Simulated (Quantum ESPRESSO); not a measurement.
# Mn3ZnC: energy against a fixed spin moment, part 2 of 2

Aim: the energy of Mn3ZnC as a function of the total spin moment of its primitive cell.

Quantum ESPRESSO 7.5; PBE; plane waves with GBRV 1.5 PBE potentials, no spin-orbit coupling.

So far, absolute magnetization (μB): step 2 (the free run) 7.75; step 3 (non-magnetic, tot magnetization 0, fixed moment 0 μB a cell) 0.021.

## 4. Moment fixed at 1.558 μB

Input file pw.py:

```python
from ase import Atoms
from ase.calculators.espresso import Espresso, EspressoProfile

atoms = Atoms(['Mn', 'Mn', 'Mn', 'Zn', 'C'],
    cell=[[3.875537, 0.0, 0.0],
         [0.0, 3.875537, 0.0],
         [0.0, 0.0, 3.875537]],
    scaled_positions=[[0.0, 0.5, 0.5],
         [0.5, 0.5, 0.0],
         [0.5, 0.0, 0.5],
         [0.0, 0.0, 0.0],
         [0.5, 0.5, 0.5]],
    pbc=True,
    magmoms=[0.5193, 0.5193, 0.5193, 0.0, 0.0])
input_data = {
    'control': {'calculation': 'scf', 'prefix': 'pwscf', 'outdir': './tmp', 'disk_io': 'nowf', 'tprnfor': True, 'tstress': True},
    'system': {'ecutwfc': 40.0, 'ecutrho': 280.0, 'nbnd': 50, 'occupations': 'smearing', 'smearing': 'fd', 'degauss': 0.00734986, 'nspin': 2, 'tot_magnetization': 1.558},
    'electrons': {'conv_thr': 5e-07, 'electron_maxstep': 150, 'mixing_beta': 0.3},
}
atoms.calc = Espresso(
    profile=EspressoProfile(command='mpirun -n 2 pw.x -nk 2', pseudo_dir='pseudo'),
    pseudopotentials={'Mn': 'mn_pbe_v1.5.uspp.F.UPF', 'Zn': 'zn_pbe_v1.uspp.F.UPF', 'C': 'c_pbe_v1.2.uspp.F.UPF'},
    input_data=input_data,
    kpts=(8, 8, 8),
    koffset=(0, 0, 0))
atoms.get_potential_energy()
energy = atoms.calc.results['free_energy']
print(f'free energy: {energy:.6f} eV')
print('site moments (muB):', atoms.get_magnetic_moments().round(3))
```

Command:

```console
OMP_NUM_THREADS=1 python3 pw.py > pw.log
```

The program printed:

```text
     [... lines left out ...]
free energy: -15056.465292 eV
site moments (muB): [ 0.498  0.498  0.498 -0.029 -0.047]
--- espresso.pwo ---
Program PWSCF v.7.5 starts
     [... lines left out ...]
     number of atoms/cell      =            5
     [... lines left out ...]
     number of electrons       =        69.00 (up:  35.28, down:  33.72)
     number of Kohn-Sham states=           50
     kinetic-energy cutoff     =      40.0000  Ry
     charge density cutoff     =     280.0000  Ry
     scf convergence threshold =      5.0E-07
     [... lines left out ...]
     48 Sym. Ops., with inversion, found
     [... lines left out ...]
     number of k points=    35  Fermi-Dirac smearing, width (Ry)=  0.0073
     [... lines left out ...]
     iteration # 15     ecut=    40.00 Ry     beta= 0.30
     [... lines left out ...]
     Magnetic moment per site  (integrated on atomic sphere of radius R)
     atom   1 (R=0.206)  charge= 11.9572  magn=  0.4978
     atom   2 (R=0.206)  charge= 11.9572  magn=  0.4978
     atom   3 (R=0.206)  charge= 11.9572  magn=  0.4978
     atom   4 (R=0.292)  charge= 18.8922  magn= -0.0286
     atom   5 (R=0.206)  charge=  3.0586  magn= -0.0471
     [... lines left out ...]
     the spin up/dw Fermi energies are    15.2769   15.5494 ev
!    total energy              =   -1106.62988449 Ry
     estimated scf accuracy    <       0.00000020 Ry
     smearing contrib. (-TS)   =      -0.02018895 Ry
     [... lines left out ...]
     total magnetization       =     1.56 Bohr mag/cell
     absolute magnetization    =     1.85 Bohr mag/cell
     convergence has been achieved in  15 iterations
     [... lines left out ...]
     Total force =     0.000000     Total SCF correction =     0.000000
     [... lines left out ...]
          total   stress  (Ry/bohr**3)                   (kbar)     P=     -139.16
     [... lines left out ...]
```

The job ended after 79 s (2 MPI ranks of Arm Neoverse V1, shared host; peak memory 0.41 GiB).

Spin moment in the atom's sphere by atom:

| atom | spin moment in the atom's sphere (μB) |
| --- | --- |
| Mn1 | 0.498 |
| Mn2 | 0.498 |
| Mn3 | 0.498 |
| Zn4 | -0.029 |
| C5 | -0.047 |

This step gave:

```
magnetization                                 : 1.558 μB
absolute magnetization                        : 1.846 μB
half the difference of the two Fermi energies : -136.2 meV
```

## 5. Moment fixed at 3.116 μB

Changes to pw.py since step 4:

```diff
@@ -13,6 +13,6 @@
     pbc=True,
-    magmoms=[0.5193, 0.5193, 0.5193, 0.0, 0.0])
+    magmoms=[1.0387, 1.0387, 1.0387, 0.0, 0.0])
 input_data = {
     'control': {'calculation': 'scf', 'prefix': 'pwscf', 'outdir': './tmp', 'disk_io': 'nowf', 'tprnfor': True, 'tstress': True},
-    'system': {'ecutwfc': 40.0, 'ecutrho': 280.0, 'nbnd': 50, 'occupations': 'smearing', 'smearing': 'fd', 'degauss': 0.00734986, 'nspin': 2, 'tot_magnetization': 1.558},
+    'system': {'ecutwfc': 40.0, 'ecutrho': 280.0, 'nbnd': 51, 'occupations': 'smearing', 'smearing': 'fd', 'degauss': 0.00734986, 'nspin': 2, 'tot_magnetization': 3.116},
     'electrons': {'conv_thr': 5e-07, 'electron_maxstep': 150, 'mixing_beta': 0.3},
```

Command:

```console
OMP_NUM_THREADS=1 python3 pw.py > pw.log
```

The program printed:

```text
     [... lines left out ...]
free energy: -15056.721696 eV
site moments (muB): [ 0.969  0.969  0.969 -0.043 -0.09 ]
--- espresso.pwo ---
Program PWSCF v.7.5 starts
     [... lines left out ...]
     number of atoms/cell      =            5
     [... lines left out ...]
     number of electrons       =        69.00 (up:  36.06, down:  32.94)
     number of Kohn-Sham states=           51
     kinetic-energy cutoff     =      40.0000  Ry
     charge density cutoff     =     280.0000  Ry
     scf convergence threshold =      5.0E-07
     [... lines left out ...]
     48 Sym. Ops., with inversion, found
     [... lines left out ...]
     number of k points=    35  Fermi-Dirac smearing, width (Ry)=  0.0073
     [... lines left out ...]
     iteration # 15     ecut=    40.00 Ry     beta= 0.30
     [... lines left out ...]
     Magnetic moment per site  (integrated on atomic sphere of radius R)
     atom   1 (R=0.206)  charge= 11.9605  magn=  0.9689
     atom   2 (R=0.206)  charge= 11.9605  magn=  0.9689
     atom   3 (R=0.206)  charge= 11.9605  magn=  0.9689
     atom   4 (R=0.292)  charge= 18.8929  magn= -0.0428
     atom   5 (R=0.206)  charge=  3.0600  magn= -0.0905
     [... lines left out ...]
     the spin up/dw Fermi energies are    15.2403   15.5995 ev
!    total energy              =   -1106.64872983 Ry
     estimated scf accuracy    <          6.5E-09 Ry
     smearing contrib. (-TS)   =      -0.01635441 Ry
     [... lines left out ...]
     total magnetization       =     3.12 Bohr mag/cell
     absolute magnetization    =     3.57 Bohr mag/cell
     convergence has been achieved in  15 iterations
     [... lines left out ...]
     Total force =     0.000000     Total SCF correction =     0.000000
     [... lines left out ...]
          total   stress  (Ry/bohr**3)                   (kbar)     P=     -122.92
     [... lines left out ...]
```

Run time: 83 s. Hardware: 2 MPI ranks; peak memory 0.41 GiB.

Numbers from this step:

```
magnetization                                 : 3.116 μB
absolute magnetization                        : 3.573 μB
half the difference of the two Fermi energies : -179.6 meV
largest moment                                : 0.9689 μB
```

## 6. All moments

The runs not shown differ in the target, the start and the number of states alone. The point at 6.93 μB is the free run, entered with slope zero.

Energy over the lowest against total spin moment:

| total spin moment (μB a cell) | energy over the lowest (meV a cell) |
| --- | --- |
| 0.00 | 862 |
| 1.56 | 735 |
| 3.12 | 478 |
| 4.67 | 214 |
| 6.23 | 34.0 |
| 6.93 | 0 |
| 7.79 | 93.6 |
| 9.35 | 517 |

Table of dE/dM by total spin moment:

| total spin moment (μB a cell) | dE/dM (meV/μB) |
| --- | --- |
| 0.00 | -1.28 |
| 1.56 | -136 |
| 3.12 | -180 |
| 4.67 | -150 |
| 6.23 | -79.2 |
| 6.93 | 0 |
| 7.79 | 183 |
| 9.35 | 410 |

The largest site moment by total spin moment:

| total spin moment (μB a cell) | largest site moment (μB) |
| --- | --- |
| 0.00 | 5.8e-4 |
| 1.56 | 0.498 |
| 3.12 | 0.969 |
| 4.67 | 1.43 |
| 6.23 | 1.89 |
| 6.93 | 2.10 |
| 7.79 | 2.33 |
| 9.35 | 2.71 |

## 7. Results

- moment of the free run: 6.93 μB a cell
- energy at zero total moment: 862 meV a cell over the lowest
- ΔE/ΔM² from the lowest point to 7.79 and to 6.23 μB: 125 and 71 meV/μB²

**Reading.** At zero total moment the site moments vanish, so the 862 meV a cell is the energy of forming them. The points show one minimum alone. All runs start parallel; opposed orders may lie lower. Energies are free energies at an electronic temperature of 1160 K, which lowers moments and differences where the moments are itinerant.

[Logs and program files are shortened in this print: banners, set-up blocks, solver, clock and traceback lines can be left out without a mark of their own.]

[Logs are printed without paths, hosts, clocks, repeated set-up lines and the standing remarks that a program may print on its own settings, such as how far it seeks lower states.]

[Hosts, paths, dates, database ids (printed as entryN), source tags and the programs' standing remarks are cut or masked in the printed files.]

[Where a cell is said to come from a database of computed structures, the database is the Materials Project.]
